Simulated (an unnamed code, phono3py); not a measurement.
# Scattering channels in CeO2 (Fm-3m), one at a time

Aim: with force constants in hand, see how mesh, solver, isotopes and boundaries change the conductivity of CeO2.

Experimental results on record:
- thermal conductivity 10.8 W/m/K near room temperature (given in “Predicting the lattice thermal conductivity of solids by solving the Boltzmann transport equation: AFLOW - AAPL an automated, accurate and efficient framework”, 2017, arXiv:1611.05481)

Method: DFT PBEsol, scalar-relativistic, plane waves, PAW; phono3py on the unnamed code's force constants, in phono3py 4.10.0.

## Step 1: The structure

Symmetry: Fm-3m, No. 225, cubic system. Conventional cell: a = 5.398 Å, b = 5.398 Å, c = 5.398 Å, α = 90.00°, β = 90.00°, γ = 90.00°. Ce has 8 O at 2.34 Å nearest. Nearest to O lie 4 Ce at 2.34 Å. Farther neighbours and most contacts between anions are not listed.

## Step 2: Relaxation-time solution

The base run: each mode relaxes on its own with natural isotopes, and rates are split into normal and umklapp parts.

phono3py.yaml reads:

```yaml
phono3py:
  version: "4.10.0"
  frequency_unit_conversion_factor: 15.633302
  symmetry_tolerance: 1.00000e-05

physical_unit:
  atomic_mass: "AMU"
  length: "angstrom"

space_group:
  type: "Fm-3m"
  number: 225
  Hall_symbol: "-F 4 2 3"

primitive_matrix:
- [  1.000000000000000,  0.000000000000000,  0.000000000000000 ]
- [  0.000000000000000,  1.000000000000000,  0.000000000000000 ]
- [  0.000000000000000,  0.000000000000000,  1.000000000000000 ]

supercell_matrix:
- [   3,   0,   0 ]
- [   0,   3,   0 ]
- [   0,   0,   3 ]

# [primitive_cell block left out]
unit_cell:
  lattice:
  - [     0.000000000000000,     2.699017336500000,     2.699017336500000 ] # a
  - [     2.699017336500000,     0.000000000000000,     2.699017336500000 ] # b
  - [     2.699017336500000,     2.699017336500000,     0.000000000000000 ] # c
  points:
  - symbol: Ce # 1
    coordinates: [  0.000000000000000,  0.000000000000000,  0.000000000000000 ]
    mass: 140.116000
    reduced_to: 1
  - symbol: O # 2
    coordinates: [  0.250000000000000,  0.250000000000000,  0.250000000000000 ]
    mass: 15.999000
    reduced_to: 2
  - symbol: O # 3
    coordinates: [  0.750000000000000,  0.750000000000000,  0.750000000000000 ]
    mass: 15.999000
    reduced_to: 3

# [supercell block left out]
phonon_supercell_matrix:
- [   6,   0,   0 ]
- [   0,   6,   0 ]
- [   0,   0,   6 ]

# [phonon_primitive_cell block left out]
# [phonon_supercell block left out]
nac:
  born_effective_charge:
  - # 1 (Ce)
    - [  5.766120344820977,  0.000000000000000,  0.000000000000000 ]
    - [  0.000000000000000,  5.766120344820977,  0.000000000000000 ]
    - [  0.000000000000000,  0.000000000000000,  5.766120344820977 ]
  - # 2 (O)
    - [ -2.883060172410489,  0.000000000000000,  0.000000000000000 ]
    - [  0.000000000000000, -2.883060172410489,  0.000000000000000 ]
    - [  0.000000000000000,  0.000000000000000, -2.883060172410489 ]
  - # 3 (O)
    - [ -2.883060172410489,  0.000000000000000,  0.000000000000000 ]
    - [  0.000000000000000, -2.883060172410489,  0.000000000000000 ]
    - [  0.000000000000000,  0.000000000000000, -2.883060172410489 ]
  dielectric_constant:
    - [  7.752412406633423,  0.000000000000000,  0.000000000000000 ]
    - [  0.000000000000000,  7.752412406633423,  0.000000000000000 ]
    - [  0.000000000000000,  0.000000000000000,  7.752412406633423 ]
  unit_conversion_factor: 14.399645
```

Command:

```console
phono3py phono3py.yaml --mesh 19 19 19 --br --isotope --nu --ts 100 150 200 300 400 500 600 800
```

Log:

```text
Rust backend (phonors) using rayon (16 threads).
Running in phono3py.load mode.
Spglib version 2.8.0
----------------------------- General settings -----------------------------
Run mode: conductivity-RTA
HDF5 data compression filter: gzip
Crystal structure was read from "phono3py.yaml".
Supercell (dim): [3 3 3]
Phonon supercell (dim-fc2): [6 6 6]
Primitive matrix:
  [1. 0. 0.]
  [0. 1. 0.]
  [0. 0. 1.]
Spacegroup: Fm-3m (225)
Use -v option to watch primitive cell, unit cell, and supercell structures.
NAC parameters were read from "phono3py.yaml".
fc3 was read from "fc3.hdf5".
fc2 was read from "fc2.hdf5".
----------------------------- Force constants ------------------------------
Max drift of fc3: -0.00000000 (xzx) -0.00000000 (xzx) -0.00000000 (xxz)
Max drift of fc2: -0.00000000 (zz) -0.00000000 (zz)
--------------------------- Calculation settings ---------------------------
Non-analytical term correction (NAC): True
NAC unit conversion factor:  14.39964
BZ integration: Tetrahedron-method
Temperature:  100.0  150.0  200.0  300.0  400.0 ... 800.0
Cutoff frequency: 0.01
Mesh sampling: [ 19 19 19 ]
Generating grid system ... [ 19 19 19 ]
fc3-r2q-transformation over three atoms: True
--------------------------- Phonon calculations ----------------------------
Use NAC by Gonze et al. (no real space sum in current implementation)
  PRB 50, 13035(R) (1994), PRB 55, 10355 (1997)
  G-cutoff distance: 1.22, Number of G-points: 307, Lambda: 0.35
Running harmonic phonon calculations...
-------------------- Lattice thermal conductivity (RTA) --------------------
Running heat capacity calculations...
Running velocity calculations...
Running isotope scattering calculations with tetrahedron method...
======================= Grid point 0 (1/220) =======================
q-point: ( 0.00  0.00  0.00)
Boundary mean free path (millimeter): 1000.000
Mass variance parameters: 2.25e-05 3.36e-05 3.36e-05
Number of triplets: 220
Frequency     group velocity (x, y, z)     |gv|
  -0.000   (   0.000    0.000    0.000)    0.000
  -0.000   (   0.000    0.000    0.000)    0.000
  -0.000   (   0.000    0.000    0.000)    0.000
   8.300   (   0.000    0.000    0.000)    0.000
   8.300   (   0.000    0.000    0.000)    0.000
   8.300   (   0.000    0.000    0.000)    0.000
  13.025   (   0.000    0.000    0.000)    0.000
  13.025   (   0.000    0.000    0.000)    0.000
  13.025   (   0.000    0.000    0.000)    0.000
======================= Grid point 1 (2/220) =======================
q-point: ( 0.05  0.00  0.00)
Boundary mean free path (millimeter): 1000.000
Mass variance parameters: 2.25e-05 3.36e-05 3.36e-05
Number of triplets: 670
Frequency     group velocity (x, y, z)     |gv|
   0.631   ( -21.301   21.301   21.301)   36.894
   0.631   ( -21.301   21.301   21.301)   36.894
   1.029   ( -34.887   34.887   34.887)   60.425
   8.323   (  -1.586    1.586    1.586)    2.747
   8.323   (  -1.586    1.586    1.586)    2.747
  12.994   (   2.099   -2.099   -2.099)    3.636
  12.994   (   2.099   -2.099   -2.099)    3.636
[...]
[217 grid points left out]
======================= Grid point 1647 (220/220) =======================
q-point: (-0.26  0.47  0.21)
Boundary mean free path (millimeter): 1000.000
Mass variance parameters: 2.25e-05 3.36e-05 3.36e-05
Number of triplets: 1810
Frequency     group velocity (x, y, z)     |gv|
[...]
5.754   (  -0.566   27.976   -0.000)   27.982
   5.942   (  12.754  -20.311    0.000)   23.983
   6.081   (  -5.740    3.733   -0.000)    6.847
   6.417   ( -21.008  -10.597   -0.000)   23.529
  10.570   (   1.093   48.193   -0.000)   48.205
  11.043   (  -2.562  -45.143    0.000)   45.216
  13.873   (   2.447    2.554   -0.000)    3.538
  16.687   (   2.585   -1.617    0.000)    3.049
=================== End of collection of collisions ===================
----------- Thermal conductivity (W/m-k) with tetrahedron method -----------
#  T(K)        xx         yy         zz         yz         xz         xy
  100.0      63.090     63.090     63.090     -0.000      0.000      0.000
  150.0      34.638     34.638     34.638     -0.000      0.000      0.000
  200.0      24.489     24.489     24.489     -0.000      0.000      0.000
  300.0      15.769     15.769     15.769     -0.000      0.000      0.000
  400.0      11.712     11.712     11.712     -0.000      0.000      0.000
  500.0       9.333      9.333      9.333     -0.000      0.000      0.000
  600.0       7.762      7.762      7.762     -0.000      0.000      0.000
  800.0       5.812      5.812      5.812     -0.000      0.000      0.000

Thermal conductivity related properties were written into
"kappa-m191919.hdf5".
Summary of calculation was written in "phono3py.yaml".
```

Elapsed: 84 s, on 16 threads of Arm Neoverse N1, shared host; peak memory 0.49 GiB; 20 min of CPU time.

This step gave:

```yaml
kappa_at_300_k: 15.77 W/m/K
kappa_xx_yy_zz_at_300_k: 15.77, 15.77, 15.77 W/m/K
normal_share_of_three_phonon_scattering_at_300_k: 0.454
```

W/m/K. Kappa, by row:

| T (K) | xx | yy | zz | yz | xz | xy |
| --- | --- | --- | --- | --- | --- | --- |
| 100 | 63.09 | 63.09 | 63.09 | 0 | 0 | 0 |
| 150 | 34.64 | 34.64 | 34.64 | 0 | 0 | 0 |
| 200 | 24.49 | 24.49 | 24.49 | 0 | 0 | 0 |
| 300 | 15.77 | 15.77 | 15.77 | 0 | 0 | 0 |
| 400 | 11.71 | 11.71 | 11.71 | 0 | 0 | 0 |
| 500 | 9.333 | 9.333 | 9.333 | 0 | 0 | 0 |
| 600 | 7.762 | 7.762 | 7.762 | 0 | 0 | 0 |
| 800 | 5.812 | 5.812 | 5.812 | 0 | 0 | 0 |

The lattice thermal conductivity, xx by temperature:

| temperature (K) | lattice thermal conductivity, xx (W/m/K) |
| --- | --- |
| 100 | 63.1 |
| 150 | 34.6 |
| 200 | 24.5 |
| 300 | 15.8 |
| 400 | 11.7 |
| 500 | 9.33 |
| 600 | 7.76 |
| 800 | 5.81 |

The mean scattering rate at 300 K by frequency:

| frequency (THz) | normal (1/ps) | umklapp (1/ps) |
| --- | --- | --- |
| 0.36 | 0.0102 | 7.5e-4 |
| 1.07 | 0.0243 | 0.00511 |
| 1.79 | 0.0504 | 0.0208 |
| 2.50 | 0.0831 | 0.0581 |
| 3.22 | 0.115 | 0.14 |
| 3.93 | 0.132 | 0.222 |
| 4.65 | 0.149 | 0.187 |
| 5.37 | 0.207 | 0.239 |
| 6.08 | 0.266 | 0.373 |
| 6.80 | 0.417 | 0.701 |
| 7.51 | 0.527 | 0.69 |
| 8.23 | 0.448 | 0.45 |
| 8.94 | 0.54 | 0.619 |
| 9.66 | 0.707 | 0.915 |
| 10.37 | 0.594 | 0.769 |
| 11.09 | 0.658 | 0.741 |
| 11.80 | 0.735 | 0.892 |
| 12.52 | 0.643 | 0.786 |
| 13.24 | 0.664 | 0.912 |
| 13.95 | 0.695 | 1.4 |
| 14.67 | - | - |
| 15.38 | 1.08 | 1.38 |
| 16.10 | 1.08 | 1.24 |
| 16.81 | 0.839 | 1.64 |

The base value at 300 K is 15.8 W/(m K).

The lattice thermal conductivity, xx is 15.8 W/m/K at 300 K, going as T^-1.0 above 200 K.

## Step 3: Two programs, one set of constants

This step: DFT PBEsol, scalar-relativistic, plane waves, PAW (unnamed code).

The unnamed code's figure includes its coherence part. Comparison, by row:

| T (K) | unnamed-code RTA (W/m/K) | phono3py RTA (W/m/K) | difference (%) |
| --- | --- | --- | --- |
| 100 | 63.85 | 63.09 | -1.19 |
| 150 | 35.13 | 34.64 | -1.39 |
| 200 | 24.97 | 24.49 | -1.92 |
| 300 | 16.28 | 15.77 | -3.13 |
| 400 | 12.23 | 11.71 | -4.25 |
| 500 | 9.856 | 9.333 | -5.31 |
| 600 | 8.286 | 7.762 | -6.32 |
| 800 | 6.331 | 5.812 | -8.2 |

## Step 4: Without isotopes, third order supercell 3×3×3, supercell 6×6×6

Leaving out the isotope term shows how much the natural mass disorder scatters.

This step: DFT PBEsol, scalar-relativistic, plane waves, PAW; phono3py on the unnamed code's force constants (phono3py 4.10.0).

phono3py.yaml is that of step 2.

Command:

```console
phono3py phono3py.yaml --mesh 19 19 19 --br --ts 100 150 200 300 400 500 600 800
```

Log:

```text
[banner, memory and clock lines left out]
Rust backend (phonors) using rayon (16 threads).
Running in phono3py.load mode.
Spglib version 2.8.0
----------------------------- General settings -----------------------------
Run mode: conductivity-RTA
HDF5 data compression filter: gzip
Crystal structure was read from "phono3py.yaml".
Supercell (dim): [3 3 3]
Phonon supercell (dim-fc2): [6 6 6]
Primitive matrix:
  [1. 0. 0.]
  [0. 1. 0.]
  [0. 0. 1.]
Spacegroup: Fm-3m (225)
Use -v option to watch primitive cell, unit cell, and supercell structures.
NAC parameters were read from "phono3py.yaml".
fc3 was read from "fc3.hdf5".
fc2 was read from "fc2.hdf5".
----------------------------- Force constants ------------------------------
Max drift of fc3: -0.00000000 (xzx) -0.00000000 (xzx) -0.00000000 (xxz)
Max drift of fc2: -0.00000000 (zz) -0.00000000 (zz)
--------------------------- Calculation settings ---------------------------
Non-analytical term correction (NAC): True
NAC unit conversion factor:  14.39964
BZ integration: Tetrahedron-method
Temperature:  100.0  150.0  200.0  300.0  400.0 ... 800.0
Cutoff frequency: 0.01
Mesh sampling: [ 19 19 19 ]
Generating grid system ... [ 19 19 19 ]
fc3-r2q-transformation over three atoms: True
--------------------------- Phonon calculations ----------------------------
  PRB 50, 13035(R) (1994), PRB 55, 10355 (1997)
  G-cutoff distance: 1.22, Number of G-points: 307, Lambda: 0.35
Running harmonic phonon calculations...
-------------------- Lattice thermal conductivity (RTA) --------------------
Running heat capacity calculations...
Running velocity calculations...
======================= Grid point 0 (1/220) =======================
q-point: ( 0.00  0.00  0.00)
Boundary mean free path (millimeter): 1000.000
Number of triplets: 220
Frequency     group velocity (x, y, z)     |gv|
  -0.000   (   0.000    0.000    0.000)    0.000
  -0.000   (   0.000    0.000    0.000)    0.000
  -0.000   (   0.000    0.000    0.000)    0.000
   8.300   (   0.000    0.000    0.000)    0.000
   8.300   (   0.000    0.000    0.000)    0.000
   8.300   (   0.000    0.000    0.000)    0.000
  13.025   (   0.000    0.000    0.000)    0.000
  13.025   (   0.000    0.000    0.000)    0.000
  13.025   (   0.000    0.000    0.000)    0.000
======================= Grid point 1 (2/220) =======================
q-point: ( 0.05  0.00  0.00)
Boundary mean free path (millimeter): 1000.000
Number of triplets: 670
Frequency     group velocity (x, y, z)     |gv|
   0.631   ( -21.301   21.301   21.301)   36.894
   0.631   ( -21.301   21.301   21.301)   36.894
   1.029   ( -34.887   34.887   34.887)   60.425
   8.323   (  -1.586    1.586    1.586)    2.747
   8.323   (  -1.586    1.586    1.586)    2.747
  12.994   (   2.099   -2.099   -2.099)    3.636
  12.994   (   2.099   -2.099   -2.099)    3.636
[...]
[217 grid points left out]
======================= Grid point 1647 (220/220) =======================
q-point: (-0.26  0.47  0.21)
Boundary mean free path (millimeter): 1000.000
Number of triplets: 1810
Frequency     group velocity (x, y, z)     |gv|
[...]
5.754   (  -0.566   27.976   -0.000)   27.982
   5.942   (  12.754  -20.311    0.000)   23.983
   6.081   (  -5.740    3.733   -0.000)    6.847
   6.417   ( -21.008  -10.597   -0.000)   23.529
  10.570   (   1.093   48.193   -0.000)   48.205
  11.043   (  -2.562  -45.143    0.000)   45.216
  13.873   (   2.447    2.554   -0.000)    3.538
  16.687   (   2.585   -1.617    0.000)    3.049
=================== End of collection of collisions ===================
----------- Thermal conductivity (W/m-k) with tetrahedron method -----------
#  T(K)        xx         yy         zz         yz         xz         xy
  100.0      63.779     63.779     63.779     -0.000      0.000      0.000
  150.0      34.825     34.825     34.825     -0.000      0.000      0.000
  200.0      24.577     24.577     24.577     -0.000      0.000      0.000
  300.0      15.804     15.804     15.804     -0.000      0.000      0.000
  400.0      11.731     11.731     11.731     -0.000      0.000      0.000
  500.0       9.345      9.345      9.345     -0.000      0.000      0.000
  600.0       7.771      7.771      7.771     -0.000      0.000      0.000
  800.0       5.816      5.816      5.816     -0.000      0.000      0.000

Thermal conductivity related properties were written into
"kappa-m191919.hdf5".
Summary of calculation was written in "phono3py.yaml".
```

It took 84 s on 16 threads; peak memory 0.49 GiB.

This step gave:

| Property | Result |
| --- | --- |
| κ at 300 K | 15.8 W/m/K |
| κ xx, yy, zz at 300 K | 15.8, 15.8, 15.8 W/m/K |

W/m/K. Kappa, by row:

| T (K) | xx | yy | zz | yz | xz | xy |
| --- | --- | --- | --- | --- | --- | --- |
| 100 | 63.78 | 63.78 | 63.78 | 0 | 0 | 0 |
| 150 | 34.83 | 34.83 | 34.83 | 0 | 0 | 0 |
| 200 | 24.58 | 24.58 | 24.58 | 0 | 0 | 0 |
| 300 | 15.8 | 15.8 | 15.8 | 0 | 0 | 0 |
| 400 | 11.73 | 11.73 | 11.73 | 0 | 0 | 0 |
| 500 | 9.345 | 9.345 | 9.345 | 0 | 0 | 0 |
| 600 | 7.771 | 7.771 | 7.771 | 0 | 0 | 0 |
| 800 | 5.816 | 5.816 | 5.816 | 0 | 0 | 0 |

Nothing changes, since the natural mass variance of these elements is zero or negligible.

## Step 5: Another q-mesh, third order supercell 3×3×3, supercell 6×6×6

The q-mesh of the transport sums changes, with the same scattering terms.

phono3py.yaml is that of step 4.

Command:

```console
phono3py phono3py.yaml --mesh 5 5 5 --br --isotope --ts 100 300 600
```

Log:

```text
[banner, memory and clock lines left out]
Rust backend (phonors) using rayon (16 threads).
Running in phono3py.load mode.
Spglib version 2.8.0
----------------------------- General settings -----------------------------
Run mode: conductivity-RTA
HDF5 data compression filter: gzip
Crystal structure was read from "phono3py.yaml".
Supercell (dim): [3 3 3]
Phonon supercell (dim-fc2): [6 6 6]
Primitive matrix:
  [1. 0. 0.]
  [0. 1. 0.]
  [0. 0. 1.]
Spacegroup: Fm-3m (225)
Use -v option to watch primitive cell, unit cell, and supercell structures.
NAC parameters were read from "phono3py.yaml".
fc3 was read from "fc3.hdf5".
fc2 was read from "fc2.hdf5".
----------------------------- Force constants ------------------------------
Max drift of fc3: -0.00000000 (xzx) -0.00000000 (xzx) -0.00000000 (xxz)
Max drift of fc2: -0.00000000 (zz) -0.00000000 (zz)
--------------------------- Calculation settings ---------------------------
Non-analytical term correction (NAC): True
NAC unit conversion factor:  14.39964
BZ integration: Tetrahedron-method
Temperature:  100.0  300.0  600.0
Cutoff frequency: 0.01
Mesh sampling: [ 5 5 5 ]
Generating grid system ... [ 5 5 5 ]
fc3-r2q-transformation over three atoms: True
--------------------------- Phonon calculations ----------------------------
  PRB 50, 13035(R) (1994), PRB 55, 10355 (1997)
  G-cutoff distance: 1.22, Number of G-points: 307, Lambda: 0.35
Running harmonic phonon calculations...
-------------------- Lattice thermal conductivity (RTA) --------------------
Running heat capacity calculations...
Running velocity calculations...
Running isotope scattering calculations with tetrahedron method...
======================= Grid point 0 (1/10) =======================
q-point: ( 0.00  0.00  0.00)
Boundary mean free path (millimeter): 1000.000
Mass variance parameters: 2.25e-05 3.36e-05 3.36e-05
Number of triplets: 10
Frequency     group velocity (x, y, z)     |gv|
  -0.000   (   0.000    0.000    0.000)    0.000
  -0.000   (   0.000    0.000    0.000)    0.000
  -0.000   (   0.000    0.000    0.000)    0.000
   8.300   (   0.000    0.000    0.000)    0.000
   8.300   (   0.000    0.000    0.000)    0.000
   8.300   (   0.000    0.000    0.000)    0.000
  13.025   (   0.000    0.000    0.000)    0.000
  13.025   (   0.000    0.000    0.000)    0.000
  13.025   (   0.000    0.000    0.000)    0.000
======================= Grid point 1 (2/10) =======================
q-point: ( 0.20  0.00  0.00)
Boundary mean free path (millimeter): 1000.000
Mass variance parameters: 2.25e-05 3.36e-05 3.36e-05
Number of triplets: 19
Frequency     group velocity (x, y, z)     |gv|
   2.203   ( -16.162   16.162   16.162)   27.993
   2.203   ( -16.162   16.162   16.162)   27.993
   3.692   ( -28.976   28.976   28.976)   50.188
   8.629   (  -6.066    6.066    6.066)   10.507
   8.629   (  -6.066    6.066    6.066)   10.507
  12.538   (   8.477   -8.477   -8.477)   14.683
  12.628   (   6.655   -6.655   -6.655)   11.526
[...]
[7 grid points left out]
======================= Grid point 40 (10/10) =======================
q-point: ( 0.60  0.40  0.20)
Boundary mean free path (millimeter): 1000.000
Mass variance parameters: 2.25e-05 3.36e-05 3.36e-05
Number of triplets: 39
Frequency     group velocity (x, y, z)     |gv|
[...]
4.980   (  -0.000   25.383   16.367)   30.202
   6.268   (   0.000  -19.795    6.690)   20.895
   6.561   (  -0.000   -9.193  -13.733)   16.526
   7.105   (  -0.000   10.392  -47.591)   48.712
  10.063   (   0.000   50.543   -7.699)   51.126
  11.569   (  -0.000  -41.014    2.260)   41.076
  13.708   (  -0.000    5.739    5.276)    7.796
  16.571   (   0.000   -5.686    8.953)   10.605
=================== End of collection of collisions ===================
----------- Thermal conductivity (W/m-k) with tetrahedron method -----------
#  T(K)        xx         yy         zz         yz         xz         xy
  100.0      39.081     39.081     39.081     -0.000      0.000      0.000
  300.0      11.425     11.425     11.425     -0.000      0.000      0.000
  600.0       5.692      5.692      5.692     -0.000      0.000      0.000

Thermal conductivity related properties were written into
"kappa-m555.hdf5".
Summary of calculation was written in "phono3py.yaml".
```

Elapsed: 7.3 s, on 16 threads; peak memory 0.49 GiB; 8.1 s of CPU time.

This step gave:

```yaml
kappa_at_300_k: 11.43 W/m/K
kappa_xx_yy_zz_at_300_k: 11.43, 11.43, 11.43 W/m/K
```

W/m/K. Kappa, by row:

| T (K) | xx | yy | zz | yz | xz | xy |
| --- | --- | --- | --- | --- | --- | --- |
| 100 | 39.08 | 39.08 | 39.08 | 0 | 0 | 0 |
| 300 | 11.43 | 11.43 | 11.43 | 0 | 0 | 0 |
| 600 | 5.692 | 5.692 | 5.692 | 0 | 0 | 0 |

This mesh is too coarse for the transport sums: κ at 300 K comes out at 11.4 against 15.8 W/(m K) in the base run.

(Continued in part 2 of 5.)

[Logs are printed without paths, hosts, clocks, repeated set-up lines and the standing remarks that a program may print on its own settings, such as how far it seeks lower states.]

[Hosts, paths, dates, database ids (printed as entryN), source tags and the programs' standing remarks are cut or masked in the printed files.]

[A step with changed settings may run another functional than the one named; its input shows which.]

[Pressures of single members of a volume series are the stress at the run's cutoff; with an incomplete basis they can lie off −dE/dV of the same runs, and they are not shown converged.]
